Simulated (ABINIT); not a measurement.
Planning a run of ABINIT 10.8.3.22 (patched build) on MgO (Fm-3m). The input:

```
acell 3*1.0 Angstrom
rprim 
  -0.000000000000 2.097001392700 2.097001392700
  2.097001392700 0.000000000000 2.097001392700
  2.097001392700 2.097001392700 0.000000000000
ntypat 2
znucl 12 8
natom 2
typat 1 2
xred 
  0.000000000000 0.000000000000 0.000000000000
  0.500000000000 0.500000000000 0.500000000000
pp_dirpath "pseudos"
pseudos "Mg.upf, O.upf"
ecut 38
ngkpt 6 6 6
nshiftk 1
shiftk 0.11 0.21 0.31
kptopt 3
chksymbreak 0
istwfk *1
occopt 1
irdwfk 1
optdriver 99
bs_calctype 1
mbpt_sciss 2.147 eV
bs_loband 6
nband 10
bs_exchange_term 1
bs_coulomb_term 21
bs_coupling 0
bs_algorithm 2
bs_freq_mesh 0 13 0.1 eV
zcut 0.15 eV
ecuteps 3
ecutwfn 19
inclvkb 2
mdf_epsinf 3.17
irdden 1
bs_haydock_niter 300
bs_haydock_tol -0.02 0
indata_prefix "in"
outdata_prefix "out"
tmpdata_prefix "tmp"
```

```sh
abinit run.abi > log
```

**Question.** How long will it take on 1 MPI rank of Intel Xeon Platinum 8259CL at 2.50GHz (Skylake/Cascade Lake), shared host, and how much memory?

It took 44 s; on shared hardware allow 22 s to 88 s. Peak host memory was 0.43 GiB.

The kernel grows as the square of the matrix size, and full diagonalisation as its cube.

[Paths, hosts, dates, memory and timing lines, banners, echoed tables and standing remarks are left out of the program output.]

[Logs are printed without paths, hosts, clocks, repeated set-up lines and the standing remarks that a program may print on its own settings, such as how far it seeks lower states.]

[Runs of the session that timed out or met a known fault of the program may be left out.]

[Hosts, paths, dates, database ids (printed as entryN), source tags and the programs' standing remarks are cut or masked in the printed files.]

[G0W0 gaps are taken among the corrected bands and points alone; a level outside them can change the order at an edge.]

[Where the unnamed code stands beside ABINIT at settings called matched, ABINIT's density can come from a denser mesh and the files from another edition; pairs whose starting gaps differed by over 0.03 eV were left out, so agreement reads better than it is.]
